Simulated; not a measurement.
## Where Cu_i (void) puts its levels in the gap of GaN (P6_3mc)

Charge states of Cu_i (void) in GaN (P6_3mc), set against the band edges. Model: a cell of 72 host atoms with 1 Cu put in.

Calculated with an electronic-structure code; place-levels on r2SCAN runs: charge-transition levels and formation energies with image-charge correction and potential alignment at the atomic sites; PAW set soft_1.

**What experiment says.**

“Vacancy defect in bulk and at (10overline10) surface of GaN: A combined first-principles theoretical and experimental analysis” (2017, arxiv:1710.05670) quotes from earlier work for GaN, wurtzite (bulk w-GaN, literature, 300 K): band gap (direct gap at Gamma) 3.4 eV [Rounded room-temperature literature value quoted in passing in the theory part].

### Step 1. Set-up

The cell holds 73 atoms: 36 Ga, 36 N and 1 Cu. Its edges and angles: a = 9.550 Å, b = 9.550 Å, c = 10.368 Å, α = 90.0°, β = 90.0°, γ = 120.0°. It derives from GaN (space group P6_3mc). Nearest the centre at fractional (0.667, 0.667, 0.094): Cu73 at 0.00 Å, N68 at 2.08 Å, Ga70 at 2.08 Å, N60 at 2.08 Å, Ga62 at 2.08 Å, N36 at 2.08 Å, Ga38 at 2.08 Å, N71 at 2.45 Å.

Structure file:

```xyz
73
Lattice="9.5498 0.0000 0.0000 -4.7749 8.2704 0.0000 0.0000 0.0000 10.3677" Properties=species:S:1:pos:R:3 pbc="T T T"
Ga    1.5916    0.9189    2.5873
Ga    0.0000    1.8379    5.1792
N     1.5916    0.9189    4.5405
N     0.0000    1.8379    1.9486
Ga    1.5916    0.9189    7.7711
Ga    0.0000    1.8379   10.3630
N     1.5916    0.9189    9.7243
N     0.0000    1.8379    7.1324
Ga    0.0000    3.6757    2.5873
Ga   -1.5916    4.5947    5.1792
N     0.0000    3.6757    4.5405
N    -1.5916    4.5947    1.9486
Ga    0.0000    3.6757    7.7711
Ga   -1.5916    4.5947   10.3630
N     0.0000    3.6757    9.7243
N    -1.5916    4.5947    7.1324
Ga   -1.5916    6.4325    2.5873
Ga   -3.1833    7.3515    5.1792
N    -1.5916    6.4325    4.5405
N    -3.1833    7.3515    1.9486
Ga   -1.5916    6.4325    7.7711
Ga   -3.1833    7.3515   10.3630
N    -1.5916    6.4325    9.7243
N    -3.1833    7.3515    7.1324
Ga    4.7749    0.9189    2.5873
Ga    3.1833    1.8379    5.1792
N     4.7749    0.9189    4.5405
N     3.1833    1.8379    1.9486
Ga    4.7749    0.9189    7.7711
Ga    3.1833    1.8379   10.3630
N     4.7749    0.9189    9.7243
N     3.1833    1.8379    7.1324
Ga    3.1833    3.6757    2.5873
Ga    1.5916    4.5947    5.1792
N     3.1833    3.6757    4.5405
N     1.5916    4.5947    1.9486
Ga    3.1833    3.6757    7.7711
Ga    1.5916    4.5947   10.3630
N     3.1833    3.6757    9.7243
N     1.5916    4.5947    7.1324
Ga    1.5916    6.4325    2.5873
Ga    0.0000    7.3515    5.1792
N     1.5916    6.4325    4.5405
N     0.0000    7.3515    1.9486
Ga    1.5916    6.4325    7.7711
Ga    0.0000    7.3515   10.3630
N     1.5916    6.4325    9.7243
N     0.0000    7.3515    7.1324
Ga    7.9582    0.9189    2.5873
Ga    6.3665    1.8379    5.1792
N     7.9582    0.9189    4.5405
N     6.3665    1.8379    1.9486
Ga    7.9582    0.9189    7.7711
Ga    6.3665    1.8379   10.3630
N     7.9582    0.9189    9.7243
N     6.3665    1.8379    7.1324
Ga    6.3665    3.6757    2.5873
Ga    4.7749    4.5947    5.1792
N     6.3665    3.6757    4.5405
N     4.7749    4.5947    1.9486
Ga    6.3665    3.6757    7.7711
Ga    4.7749    4.5947   10.3630
N     6.3665    3.6757    9.7243
N     4.7749    4.5947    7.1324
Ga    4.7749    6.4325    2.5873
Ga    3.1833    7.3515    5.1792
N     4.7749    6.4325    4.5405
N     3.1833    7.3515    1.9486
Ga    4.7749    6.4325    7.7711
Ga    3.1833    7.3515   10.3630
N     4.7749    6.4325    9.7243
N     3.1833    7.3515    7.1324
Cu    3.1833    5.5136    0.9720
```

The host's dielectric constants go in as inputs: (5.83, 5.83, 6.02) for the electrons alone, (10.10, 10.10, 11.19) with the ions, computed on the host (DFPT, PBEsol, on the r2SCAN cell), and a cell off the functional's own equilibrium shifts the ionic part.

The cell's shortest repeat is 9.5 Å.

### Step 2. Charge states

A transition level is the Fermi level at which two charge states cost the same, so each charge needs its own total energy, at its own relaxed structure.

Random displacements of about 0.05 Å break the site symmetry at the start, so that the relaxation can reach a distorted minimum if there is one. Forces are taken at one point at (¼, ¼, ¼). The cell holds 1 electron fewer than the neutral one, with a uniform background that keeps it neutral on the whole.

The sampling was tested on the host first: at the k-points planned (1x1x1 shifted 0.25 0.25 0.25) its energy lies -0.023 eV an atom from the dense-mesh value, a large miss, so this sampling is coarse for the host.

One of the inputs; charge, spin and start change from state to state.

Input file qp1.relax/input.yaml:

```yaml
crystal:
  lattice:
    - [9.54981763, 0.0, 0.0]
    - [-4.77490882, 8.27038467, 0.0]
    - [0.0, 0.0, 10.36766323]
  atoms:
    - { symbol: Ga, position: [0.22222222, 0.11111111, 0.24955312] }
    - { symbol: Ga, position: [0.11111111, 0.22222222, 0.49955312] }
    - { symbol: "N", position: [0.22222222, 0.11111111, 0.43794688] }
    - { symbol: "N", position: [0.11111111, 0.22222222, 0.18794688] }
    - { symbol: Ga, position: [0.22222222, 0.11111111, 0.74955312] }
    - { symbol: Ga, position: [0.11111111, 0.22222222, 0.99955312] }
    - { symbol: "N", position: [0.22222222, 0.11111111, 0.93794688] }
    - { symbol: "N", position: [0.11111111, 0.22222222, 0.68794688] }
    - { symbol: Ga, position: [0.22222222, 0.44444444, 0.24955312] }
    - { symbol: Ga, position: [0.11111111, 0.55555556, 0.49955312] }
    - { symbol: "N", position: [0.22222222, 0.44444444, 0.43794688] }
    - { symbol: "N", position: [0.11111111, 0.55555556, 0.18794688] }
    - { symbol: Ga, position: [0.22222222, 0.44444444, 0.74955312] }
    - { symbol: Ga, position: [0.11111111, 0.55555556, 0.99955312] }
    - { symbol: "N", position: [0.22222222, 0.44444444, 0.93794688] }
    - { symbol: "N", position: [0.11111111, 0.55555556, 0.68794688] }
    - { symbol: Ga, position: [0.22222222, 0.77777778, 0.24955312] }
    - { symbol: Ga, position: [0.11111111, 0.88888889, 0.49955312] }
    - { symbol: "N", position: [0.22222222, 0.77777778, 0.43794688] }
    - { symbol: "N", position: [0.11111111, 0.88888889, 0.18794688] }
    - { symbol: Ga, position: [0.22222222, 0.77777778, 0.74955312] }
    - { symbol: Ga, position: [0.11111111, 0.88888889, 0.99955312] }
    - { symbol: "N", position: [0.22222222, 0.77777778, 0.93794688] }
    - { symbol: "N", position: [0.11111111, 0.88888889, 0.68794688] }
    - { symbol: Ga, position: [0.55555556, 0.11111111, 0.24955312] }
    - { symbol: Ga, position: [0.44444444, 0.22222222, 0.49955312] }
    - { symbol: "N", position: [0.55555556, 0.11111111, 0.43794688] }
    - { symbol: "N", position: [0.44444444, 0.22222222, 0.18794688] }
    - { symbol: Ga, position: [0.55555556, 0.11111111, 0.74955312] }
    - { symbol: Ga, position: [0.44444444, 0.22222222, 0.99955312] }
    - { symbol: "N", position: [0.55555556, 0.11111111, 0.93794688] }
    - { symbol: "N", position: [0.44444444, 0.22222222, 0.68794688] }
    - { symbol: Ga, position: [0.55555556, 0.44444444, 0.24955312] }
    - { symbol: Ga, position: [0.44444444, 0.55555556, 0.49955312] }
    - { symbol: "N", position: [0.55555556, 0.44444444, 0.43794688] }
    - { symbol: "N", position: [0.44444444, 0.55555556, 0.18794688] }
    - { symbol: Ga, position: [0.55555556, 0.44444444, 0.74955312] }
    - { symbol: Ga, position: [0.44444444, 0.55555556, 0.99955312] }
    - { symbol: "N", position: [0.55555556, 0.44444444, 0.93794688] }
    - { symbol: "N", position: [0.44444444, 0.55555556, 0.68794688] }
    - { symbol: Ga, position: [0.55555556, 0.77777778, 0.24955312] }
    - { symbol: Ga, position: [0.44444444, 0.88888889, 0.49955312] }
    - { symbol: "N", position: [0.55555556, 0.77777778, 0.43794688] }
    - { symbol: "N", position: [0.44444444, 0.88888889, 0.18794688] }
    - { symbol: Ga, position: [0.55555556, 0.77777778, 0.74955312] }
    - { symbol: Ga, position: [0.44444444, 0.88888889, 0.99955312] }
    - { symbol: "N", position: [0.55555556, 0.77777778, 0.93794688] }
    - { symbol: "N", position: [0.44444444, 0.88888889, 0.68794688] }
    - { symbol: Ga, position: [0.88888889, 0.11111111, 0.24955312] }
    - { symbol: Ga, position: [0.77777778, 0.22222222, 0.49955312] }
    - { symbol: "N", position: [0.88888889, 0.11111111, 0.43794688] }
    - { symbol: "N", position: [0.77777778, 0.22222222, 0.18794688] }
    - { symbol: Ga, position: [0.88888889, 0.11111111, 0.74955312] }
    - { symbol: Ga, position: [0.77777778, 0.22222222, 0.99955312] }
    - { symbol: "N", position: [0.88888889, 0.11111111, 0.93794688] }
    - { symbol: "N", position: [0.77777778, 0.22222222, 0.68794688] }
    - { symbol: Ga, position: [0.88888889, 0.44444444, 0.24955312] }
    - { symbol: Ga, position: [0.77777778, 0.55555556, 0.49955312] }
    - { symbol: "N", position: [0.88888889, 0.44444444, 0.43794688] }
    - { symbol: "N", position: [0.77777778, 0.55555556, 0.18794688] }
    - { symbol: Ga, position: [0.88888889, 0.44444444, 0.74955312] }
    - { symbol: Ga, position: [0.77777778, 0.55555556, 0.99955312] }
    - { symbol: "N", position: [0.88888889, 0.44444444, 0.93794688] }
    - { symbol: "N", position: [0.77777778, 0.55555556, 0.68794688] }
    - { symbol: Ga, position: [0.88888889, 0.77777778, 0.24955312] }
    - { symbol: Ga, position: [0.77777778, 0.88888889, 0.49955312] }
    - { symbol: "N", position: [0.88888889, 0.77777778, 0.43794688] }
    - { symbol: "N", position: [0.77777778, 0.88888889, 0.18794688] }
    - { symbol: Ga, position: [0.88888889, 0.77777778, 0.74955312] }
    - { symbol: Ga, position: [0.77777778, 0.88888889, 0.99955312] }
    - { symbol: "N", position: [0.88888889, 0.77777778, 0.93794688] }
    - { symbol: "N", position: [0.77777778, 0.88888889, 0.68794688] }
    - { symbol: Cu, position: [0.666667, 0.666667, 0.09375] }
  host:
    repeats: [3, 3, 2]
    atoms:
      - { symbol: Ga, position: [0.66666667, 0.33333333, 0.49910624] }
      - { symbol: Ga, position: [0.33333333, 0.66666667, 0.99910624] }
      - { symbol: "N", position: [0.66666667, 0.33333333, 0.87589376] }
      - { symbol: "N", position: [0.33333333, 0.66666667, 0.37589376] }
total_charge: 1
basis:
  ecutwfc: 500
  xc_grid: 2
hamiltonian:
  xc: r2scan
  pseudopotentials: { kind: paw, paw: { folder: soft_1 } }
kpoints:
  mp_grid: { grid: [1, 1, 1], shift: [0.25, 0.25, 0.25] }
scf:
  occupations: { method: fixed }
  max_iter: 60
output:
  forces: true
  charged_corrections:
    epsilon: [5.83, 5.83, 6.02]
    static_epsilon: [10.1, 10.1, 11.19]
    defect_position: [0.666667, 0.666667, 0.09375]
relax:
  f_tol: 0.02
  max_steps: 80
  random_displacement: { amplitude: 0.05, seed: 8202 }
checkpoint:
  write: "../qp1.relax.run"
  compress: false
  write_wavefunctions: true
  write_every: 100000
```

The run is started by

```bash
$ dft run input.yaml --threads 4 --pin off --max-ram 15073MiB --backend cpu --events-out ev --progress --plain --runs-dir out
```

Defect states can disperse in a cell of this size, so the energy is taken again at a 2×2×2 shifted mesh, on the relaxed structure.

The run of this state that the levels use, under r2SCAN:

Input file qp1.point/input.yaml:

```yaml
crystal:
  checkpoint: "../qp1.relax.run"
  host: checkpoint
total_charge: 1
basis:
  ecutwfc: 500
  xc_grid: 2
hamiltonian:
  xc: r2scan
  pseudopotentials: { kind: paw, paw: { folder: soft_1 } }
kpoints:
  mp_grid: { grid: [2, 2, 2], shift: [0.5, 0.5, 0.5] }
scf:
  occupations: { method: fermi_dirac, width: 0.01 }
  max_iter: 60
output:
  forces: true
  eigenvalues: true
  charged_corrections:
    epsilon: [5.83, 5.83, 6.02]
    static_epsilon: [10.1, 10.1, 11.19]
    defect_position: [0.666667, 0.666667, 0.09375]
  eigenstates: { localisation: true }
  populations: true
  band_densities: [{ bands: [v1, v1] }, { bands: [c1, c1] }]
  write_density: true
  write_potential: true
  volumetric_format: npy
  elf: true
checkpoint:
  read: "../qp1.relax.run"
  write: "../qp1.point.run"
  compress: false
  write_wavefunctions: false
  write_every: 100000
```

Relaxations under r2SCAN at one point at (¼, ¼, ¼); times on 4 threads of Arm Neoverse V2, shared host:

```csv
charge,moment (μB),occupations,outcome,steps,largest displacement against the far atoms (Å),time
0,1,fixed,converged,9,0.36,9.7 min
+1,0,fixed,converged,7,0.37,3.8 min
+2,1,fixed,converged,11,0.29,13 min
```

Single points under r2SCAN at a 2×2×2 shifted mesh; times on 4 threads of Arm Neoverse V2, shared host:

```csv
charge,moment (μB),occupations,outcome,time
0,1,fermi-dirac,converged,9.1 min
+1,0,fermi-dirac,converged,3.3 min
+2,1,fermi-dirac,converged,10 min
```

Distances (Å) from Cu73 to the nearest atoms after relaxation with r2SCAN:

```csv
charge,moment (μB),1.,2.,3.,4.,5.,6.
0,1,N 2.01,N 2.01,N 2.02,Ga 2.34,Ga 2.34,Ga 2.35
+1,0,N 1.99,N 1.99,N 1.99,Ga 2.36,Ga 2.36,Ga 2.36
+2,1,N 1.96,N 1.97,N 1.98,Ga 2.38,Ga 2.39,Ga 2.39
```

### Step 3. place-levels, r2SCAN

A charged cell interacts with its images and the background, and its potential has another zero than the host's. place-levels removes the first by a point-charge model, screened by the static dielectric constant since the ions have relaxed around the charge, and the second by comparing potentials at atoms far from the defect.

The host is a run of the defect-free crystal in the same cutoffs, grids and k-points, so that basis and sampling errors cancel in part in the differences. The host is run in a cell of 4 atoms on a matching mesh. Its band edges are searched through the zone by a band path, so the gap is smaller than, or equal to, that on the mesh. Chemical potentials are energies per atom of Cu (fcc), run with the same functional and cutoff.

Input file levels.point.yaml:

```yaml
host:
  run: host.point.run
states: [q0_M1.point.run, qp1.point.run, qp2_M1.point.run]
geometry_from:
  q0_M1.point.run: q0_M1.relax.run
  qp1.point.run: qp1.relax.run
  qp2_M1.point.run: qp2_M1.relax.run
  host.point.run: host.relax.run
chemical_potentials:
  Cu:
    energy: -6631.253193
    dataset: "<sha256 of the dataset>"
epsilon: [5.83, 5.83, 6.02]
static_epsilon: [10.1, 10.1, 11.19]
vertical:
  - { from: qp1.point.run, to: qp1.point_neutral.run }
  - { from: qp2_M1.point.run, to: qp2_M1.point_neutral.run }
```

The run is started by

```bash
$ dft place-levels levels.point.yaml -- --threads 4 --pin off --max-ram 15073MiB
```

Numbers of over 12 decimals in the logs are rounded to 6 here.

What it wrote:

```text
[... repeated set-up lines and file paths are left out, and long positions are rounded to six places ...]
(+2/+1) 0.000 eV above the valence edge (-0.486 eV without the band-filling correction), 2.352 eV under the conduction edge
(+1/0) 2.542 eV above the valence edge (+3.237 eV without the band-filling correction), in the conduction band
formation energy of charge +2: +2.998 eV with the Fermi level at the valence edge
formation energy of charge +1: +2.998 eV with the Fermi level at the valence edge
formation energy of charge 0: +5.540 eV with the Fermi level at the valence edge
vertical +1 to 0: no energy, since no alignment is typed
  the change from vertical[0].from (qp1.point.run) to vertical[0].to (qp1.point_neutral.run): by its potential at epsilon [5.83, 5.83, 6.02] it stands at 0.665 0.670 0.142, with an rms radius of about 5.0 Å (2.7 2.7 3.2 Å across the planes of the cell's [...]
vertical +2 to 0: no energy, since no alignment is typed
  the change from vertical[1].from (qp2_M1.point.run) to vertical[1].to (qp2_M1.point_neutral.run): by its potential at epsilon [5.83, 5.83, 6.02] it stands at 0.699 0.637 0.171, with an rms radius of about 3.9 Å (2.2 2.2 2.2 Å across the planes of the cell's [...]
  edges by r2scan, gap 2.352 eV; the host is sampled to repeats of 19.10 Å
  the defect's cells are sampled to repeats of 19.10 Å, like sampling
  charge +2: -156996.7833 eV with its correction of +1.282 eV, at epsilon [10.1, 10.1, 11.19], aligned at sites: +0.2125 eV, mean over 36 atomic sites at or beyond 4.77 Å from the defect at [0.6667, 0.6667, 0.0938], with +0.000000 for the charge's moments and [...]
  states[2] (qp2_M1.point.run): levels filled in part (TS 0.002 eV): its energy is of no whole electron's
  charge +1: -156987.7996 eV with its correction of +0.476 eV, at epsilon [10.1, 10.1, 11.19], aligned at sites: +0.2636 eV, mean over 36 atomic sites at or beyond 4.77 Å from the defect at [0.6667, 0.6667, 0.0938], with +0.000000 for the charge's moments and [...]
  charge 0: +0.000 eV for its dipole among its images, +0.002 omitted
  of states[2] (qp2_M1.point.run): it parts from the run at its places by a charge that spreads by about 2.2 Å along one vector (1.4 Å or more is wide), by its potential at epsilon [5.83, 5.83, 6.02], taken for that of held ions (one typed too small widens [...]
  of states[1] (qp1.point.run): how wide its charge is, is not read beside other atoms or cores, and a band state would take no correction. [...]
  of states[0] (q0_M1.point.run): a band-filling correction moves a carrier to the host's band edge, which changes its energy by -0.695 eV; its displacements don't fall off away from the defect: farther atoms stand 0.015 Å off the host's places. [...]
  of vertical[0].from (qp1.point.run): its displacements don't fall off away from the defect: farther atoms stand 0.014 Å off the host's places. [...]
  of vertical[0].to (qp1.point_neutral.run): its displacements don't fall off away from the defect: farther atoms stand 0.014 Å off the host's places. [...]
  vertical[1].from (qp2_M1.point.run): levels filled in part (TS 0.002 eV): its energy is of no whole electron's
  of vertical[1].from (qp2_M1.point.run): its displacements don't fall off away from the defect: farther atoms stand 0.02 Å off the host's places. [...]
  of vertical[1].to (qp2_M1.point_neutral.run): its displacements don't fall off away from the defect: farther atoms stand 0.02 Å off the host's places. [...]
```

It took 0.35 s on 4 threads of Arm Neoverse V2, shared host.

[end of part 1 of 2]

[Logs are printed without paths, hosts, clocks, repeated set-up lines and the standing remarks that a program may print on its own settings, such as how far it seeks lower states.]

[Hosts, paths, dates, database ids (printed as entryN), source tags and the programs' standing remarks are cut or masked in the printed files.]

[Where a table of states has a column of steps, it counts the stored structures, which are thinned; the runs took as many ionic steps or more.]

[A defect's name tells the site on which it was built; relaxed atoms can leave that site.]

[For some hosts the program warned that the k-mesh of the response run may be too coarse for force constants and the static dielectric constant; such warnings are not shown here.]
